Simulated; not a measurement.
# LiF (Fm-3m): C_F, q = −1, part 2 of 2

How does the lattice of LiF (Fm-3m) respond to C_F at charge −1, and which states lie at the filling edge? The model is a cell of 54 host atoms with 1 F taken out and 1 C put in.

Plane-wave PAW DFT, PBEsol; relaxation and single points of a defect supercell at fixed charge in a uniform background.

So far: Starting point; Geometry, PBEsol.

### 3. Single point

Level of this step: plane-wave PAW DFT, PBEsol; single point of a charged defect supercell on the structure relaxed with PBEsol; PAW set soft_1.

Defect states can disperse in a cell of this size, so the energy is taken again at a 2×2×2 shifted mesh, on the relaxed structure. This run also reports how far each state near the gap is spread.

The sampling is now a 2×2×2 shifted mesh.

Input file qm1.point/input.yaml:

```yaml
crystal:
  checkpoint: "../qm1.relax_smeared.run"
  host: checkpoint
total_charge: -1
basis:
  ecutwfc: 420
  xc_grid: 2
hamiltonian:
  xc: pbesol
  pseudopotentials: { kind: paw, paw: { folder: soft_1 }, xc_functional: pbe }
kpoints:
  mp_grid: { grid: [2, 2, 2], shift: [0.5, 0.5, 0.5] }
scf:
  occupations: { method: fermi_dirac, width: 0.01 }
  max_iter: 100
output:
  forces: true
  eigenvalues: true
  charged_corrections:
    epsilon: 2.09
    static_epsilon: 9.46
    defect_position: [0.5, 0.5, 0.5]
  eigenstates: { localisation: true }
  populations: true
  band_densities: [{ bands: [v1, v1] }, { bands: [c1, c1] }]
  write_density: true
  write_potential: true
  volumetric_format: npy
  elf: true
checkpoint:
  read: "../qm1.relax_smeared.run"
  write: "../qm1.point.run"
  compress: false
  write_wavefunctions: false
  write_every: 100000
```

The run is started by

```console
$ dft run input.yaml --threads 4 --pin off --max-ram 7536MiB --backend cpu --events-out ev --progress --plain --runs-dir out
```

Numbers of over 12 decimals in the logs are rounded to 6 here.

The program printed:

```text
[...]
crystal.checkpoint: the structure is that of <dir>, a `relax` run, at its step 4: its result, under pbesol at a charge of -1 e; 54 atoms read, 0 with a starting moment; crystal.structure_sha256 for this input is
[...]
Crystal: 54 atoms, lattice volume = 434.138 Å³
Basis set: ecut = 420 eV, 8441 PW (Γ), exchange–correlation on 120×120×120 points (8 copies of the dense FFT grid, shifted against one another)
Bands: 188, of which v1, the nominal top of the filled ones, is band 134 counted from 1 (133 counted from 0)
Symmetry: 1 space group operations
[...]
k-points: 4 of 8 (time reversal used)
[...]
Stability of the state it starts from, as read at its close in the unpolarized treatment: not read negative (Ritz values of 1 − χ₀K, real part plus size of imaginary part, from 1.1 to 1.2, by its mixing steps under no symmetry)
[...]
iter 1 solved again at ethr=1.84e-4 eV; its pass at ethr=3.10e-3 eV (dr2=4.94e-1 eV) is discarded
[...]
SCF iter  13: F=-26607.033367 eV  HF=-26607.033367 eV  |F-HF|=3.95e-8  |Δ(HF+E_count)|=   6.41e-8  Δρ=4.42e-6  dr2=6.91e-8  ethr=3.73e-11  ⟨swp⟩=19.0  Hψ=5868  notcnv=0
SCF 1 converged in 13 iterations: F = -26607.033367 eV  dr2 = 6.91e-8
[...]
SCF converged after 13 iterations
Free energy (F): -26607.033367 eV
[...]
Internal energy: -26607.009109 eV  (E = F + TS)
E sigma→0 (E₀):  -26607.021238 eV
Entropy (-TS):   -0.024258 eV (-0.449 meV/atom)
Fermi energy:    6.435745 eV
[...]
--- Forces (eV/Å), atoms counted from 1 ---
  atom   1  Li     0.00096958     0.00010580     0.00047550
  atom   2  F     -0.00148669     0.00238286     0.00217132
  [... 9 atoms left out ...]
  atom  12  F      0.00122095     0.00273363    -0.00146853
  [... 3 atoms left out ...]
  atom  16  F     -0.00145652     0.00099332     0.00445192
  [... 11 atoms left out ...]
  atom  28  C      0.00120232    -0.00260134    -0.00195216
  atom  29  Li     0.00362897     0.00230700    -0.01240716
  [... 2 atoms left out ...]
  atom  32  F     -0.00262632     0.00348659     0.00241162
  atom  33  Li     0.01054374    -0.01135037     0.00031011
  [... 1 atom left out ...]
  atom  35  Li     0.01136125    -0.00656085    -0.00638376
  [... 9 atoms left out ...]
  atom  45  Li    -0.01229051     0.00167949     0.00687716
  [... 1 atom left out ...]
  atom  47  Li    -0.00056393     0.01373638    -0.00451500
  [... 3 atoms left out ...]
  atom  51  Li    -0.00425449    -0.00937019     0.01522589
  [... 3 atoms left out ...]
  max |Σ_I F_I| component: 1.93e-6 eV/Å
--- Charged-cell corrections in eV (Makov–Payne, q = -1.000 e, ε = 2.090 of the electrons, 9.460 with the ions) ---
[...]
E_corr1          = +1.314032  (monopole, q²α_M/2εL)
  F Makov-Payne    = n/a  (the rows are of the electrons' constant alone; dft place-levels tells what screens the charge)
[...]
--- Band table (eV) ---
[...]
[... further k-points left out ...]
--- Löwdin populations: 54 sites ---
  site symbol       q [e]
     0     Li      2.2242
     1      F      7.7225
  [... 9 atoms left out ...]
    11      F      7.7185
  [... 3 atoms left out ...]
    15      F      7.7185
  [... 11 atoms left out ...]
    27      C      5.3497
    28     Li      2.2517
  [... 2 atoms left out ...]
    31      F      7.7185
    32     Li      2.2517
  [... 1 atom left out ...]
    34     Li      2.2517
  [... 9 atoms left out ...]
    44     Li      2.2517
  [... 1 atom left out ...]
    46     Li      2.2517
  [... 3 atoms left out ...]
    50     Li      2.2517
  [... 3 atoms left out ...]
  spilling = 0.006355 (of n_electrons = 268.000000)
--- Band densities, each state counted as filled ---
  window                                       electrons  max residual (eV)  cut levels
  bands: [v1, v1]                               2.000000             1.3e-8           4
  bands: [c1, c1]                               2.000000             1.3e-8           4
```

It took 13 s on 4 threads of Intel Xeon 6975P-C (Granite Rapids), shared host; peak memory 1.8 GiB.

Under PBEsol at a 2×2×2 shifted mesh the largest force component on this structure is 0.02 eV/Å.

States next to the filling edge at the first k-point, on the run's own zero (eigenstates.tsv). The participation number counts the atoms that a state is spread over, of 54; bands count from 0.

| spin | band | energy (eV) | occupation | participation | largest share on | share |
| --- | --- | --- | --- | --- | --- | --- |
| both | 127 | 0.827 | 2.00 | 16.4 | F32 | 0.09 |
| both | 128 | 0.838 | 2.00 | 17.0 | F54 | 0.09 |
| both | 129 | 0.840 | 2.00 | 16.9 | F22 | 0.10 |
| both | 130 | 0.879 | 2.00 | 26.8 | F30 | 0.05 |
| both | 131 | 0.879 | 2.00 | 27.0 | F22 | 0.05 |
| both | 132 | 6.421 | 1.62 | 2.6 | C28 | 0.61 |
| both | 133 | 6.460 | 0.16 | 2.5 | C28 | 0.62 |
| both | 134 | 6.460 | 0.16 | 2.5 | C28 | 0.62 |
| both | 135 | 10.309 | 0.00 | 49.8 | Li1 | 0.03 |
| both | 136 | 11.339 | 0.00 | 50.5 | Li1 | 0.03 |
| both | 137 | 11.627 | 0.00 | 47.5 | F2 | 0.03 |

Valence electrons by atom (Löwdin), nearest atoms first, with the excess over far atoms of the same element, which can also hold differences between inequivalent host sites (the log counts sites from 0):

| atom | distance from the centre (Å) | electrons | excess |
| --- | --- | --- | --- |
| C28 | 0.00 | 5.350 | - |
| Li33 | 2.01 | 2.252 | 0.028 |
| Li29 | 2.01 | 2.252 | 0.028 |
| Li35 | 2.01 | 2.252 | 0.028 |
| Li51 | 2.01 | 2.252 | 0.028 |
| Li45 | 2.01 | 2.252 | 0.028 |
| Li47 | 2.02 | 2.252 | 0.028 |
| F16 | 2.91 | 7.718 | -0.003 |

ELF in the ac plane at fractional y = 0.500, through the centre, with atoms of F and C within 0.45 Å of it. It is the smooth field of the valence electrons, not physical close to the nuclei.

Ten even steps from '_' (0.02) to '@' (0.82), each cell a mean:
```
..==**++::______..==**++--________--++==::______
--%%@@@@%%==____::##@@@@%%++..__::**@@@@##==____
::%%@@%%@@%%==__..##@@%%%%@@++__::##@@@@@@%%==__
..**@@####@@##..__++@@%%**@@%%::__++@@%%##@@##::
__--%%@@%%@@%%--__..##@@%%@@@@++__::%%@@##@@@@==
____--##@@@@##--____::**%%@@@@++____--%%@@@@@@++
______::++**==..__......--++++--______::++##**--
__________....__::==++--......____________::::__
..==++==..____..++%%@@%%**--______--++++::______
--##@@@@##::__::##@@@@@@@@%%==__..++%%@@%%++..__
--%%@@@@@@##::..**@@%%**##@@%%--..++@@@@@@@@++__
..##@@####@@++..==@@@@--..##@@**..--%%%%**%%%%--
__--%%%%%%@@##::::##@@##--**@@%%--..**@@%%%%@@++
..__==%%@@@@%%--__--%%@@@@%%@@@@++..::##@@@@@@**
______--**##**::____--##@@@@@@%%==..__..++####==
________..::::________::==####++::________..::..
__--++==::________::--::....::..__..----..______
::##@@@@##==____::**%%##++::____..==##%%##==____
::##@@@@@@%%==__::##@@@@@@##::__..**@@@@@@%%==__
__**@@%%**@@##::..**@@%%##@@##..__++@@%%##@@%%::
__::##@@%%@@@@==__--%%%%##@@@@==__::##@@##%%@@++
..__--##@@@@@@++____++%%@@@@@@++____--%%@@@@@@**
______::**####--______--##%%##==______--**%%%%==
____..____::::______..__..----..________..::--..
```
Columns run along a (8.5 Å), rows up along c (8.5 Å). Atoms in or near the plane, at fractional coordinates: F at (0.17, 0.17), F at (0.16, 0.50), F at (0.16, 0.84), F at (0.50, 0.16), C at (0.50, 0.50), F at (0.50, 0.84), F at (0.84, 0.16), F at (0.84, 0.50), F at (0.83, 0.83).

Electrostatic potential energy in the ac plane at fractional y = 0.500, through the centre, with atoms of F and C within 0.45 Å of it. With pseudopotentials it is smooth inside the atoms' cores, unlike the true potential.

Ten even steps from '0' (-41 eV) to '9' (9 eV), each cell a mean:
```
999999999999999999999999
996589999965799999768999
983127999941169999413799
994003999950028999500389
998302899994116999820169
999866999999768999985479
999999999999999999999999
999999999999999999999999
999999999999999999999999
997799999977899999868999
983138999941279999612699
983004999950028999710179
997202899982017999940159
999744899998547999995469
999999999999999999999999
999999999999999999999999
999999999999999999999999
997789999988999999989999
994137999942489999623799
995002899940039999600289
998301799972017999830159
999854799997337999984369
999999999999889999999899
999999999999999999999999
```
Columns run along a (8.5 Å; values clipped at the 3rd and 97th percentile), rows up along c (8.5 Å). Atoms in or near the plane, at fractional coordinates: F at (0.17, 0.17), F at (0.16, 0.50), F at (0.16, 0.84), F at (0.50, 0.16), C at (0.50, 0.50), F at (0.50, 0.84), F at (0.84, 0.16), F at (0.84, 0.50), F at (0.83, 0.83).

Valence density in the ac plane at fractional y = 0.500, through the centre, with atoms of F and C within 0.45 Å of it. It is the smooth field of the valence electrons, not physical close to the nuclei.

Ten even steps from '0' (0 e/Å³) to '9' (12 e/Å³), each cell a mean:
```
000000000000000000000000
001100000011100000010000
003640000026510000253100
002892000017940000179300
000363000002641000037510
000011000000110000001200
000000000000000000000000
000000000000000000000000
000000000000000000000000
000000000000000000010000
002530000001100000144100
003882000001110000169510
001573000001110000027610
000121000000000000001210
000000000000000000000000
000000000000000000000000
000000000000000000000000
000100000000000000000000
002430000013200000132000
002793000027830000169400
000374100015850000038610
000022000001320000002310
000000000000000000000000
000000000000000000000000
```
Columns run along a (8.5 Å), rows up along c (8.5 Å). Atoms in or near the plane, at fractional coordinates: F at (0.17, 0.17), F at (0.16, 0.50), F at (0.16, 0.84), F at (0.50, 0.16), C at (0.50, 0.50), F at (0.50, 0.84), F at (0.84, 0.16), F at (0.84, 0.50), F at (0.83, 0.83).

From the caveats of place-levels on the PBEsol run of this state at a 2×2×2 shifted mesh, each cut to its opening words:

- charge −1: its alignment with the host at atomic sites is doubtful: the cell is too small to show whether the defect's potential has decayed: take a larger one

### 4. Summary of results

```json
{"charge": "−1", "total moment": "none, the run has no spin polarisation", "energy over the lowest state of this charge, uncorrected": "0.93 eV", "energy gained in the first finished relaxation of this state as set up": "0.87 eV, from the randomly displaced start", "largest displacement from the ideal sites": "0.09 Å", "neighbours of C28": "Li 2.01, Li 2.01, Li 2.01, Li 2.01, Li 2.01, Li 2.01 Å", "correction by place-levels, image charge and alignment (PBEsol)": "0.28 eV", "move of C28 off its site": "0.00 Å", "states at the filling edge": "filled in part"}
```

**Reading.** At charge −1 the cell relaxes by 0.87 eV from its start (a figure that depends in part on that start) in its first finished relaxation; after the last one (PBEsol) atoms stand up to 0.09 Å from the ideal sites. place-levels (PBEsol) holds charge −1 at 2 μB (lowest) and 0 μB (0.93 eV over the lowest), and puts (0/−1) at 6.10 eV and (−1/−2) at 7.68 eV above the valence top, with a gap of 9.06 eV. Another run of this charge, with another spin or start, lies 0.93 eV lower under PBEsol at a 2×2×2 shifted mesh, so this is not the ground state. The energy fell by 0.874 eV from the randomly displaced start; against the sites as typed, F10 ends farthest off, by 0.09 Å, once the mean shift is taken out. Under PBEsol at a 2×2×2 shifted mesh, some levels at the filling edge are filled in part, under a smearing of 0.01 eV. Fixed occupations did not converge here, and a width of 0.01 eV did. Keep in mind: the images are only 8.5 Å apart; PBEsol makes the gap too small and tends to spread out bound carriers.

[Logs are printed without paths, hosts, clocks, repeated set-up lines and the standing remarks that a program may print on its own settings, such as how far it seeks lower states.]

[Hosts, paths, dates, database ids (printed as entryN), source tags and the programs' standing remarks are cut or masked in the printed files.]

[A defect's name tells the site on which it was built; relaxed atoms can leave that site.]

[For some hosts the program warned that the k-mesh of the response run may be too coarse for force constants and the static dielectric constant; such warnings are not shown here.]
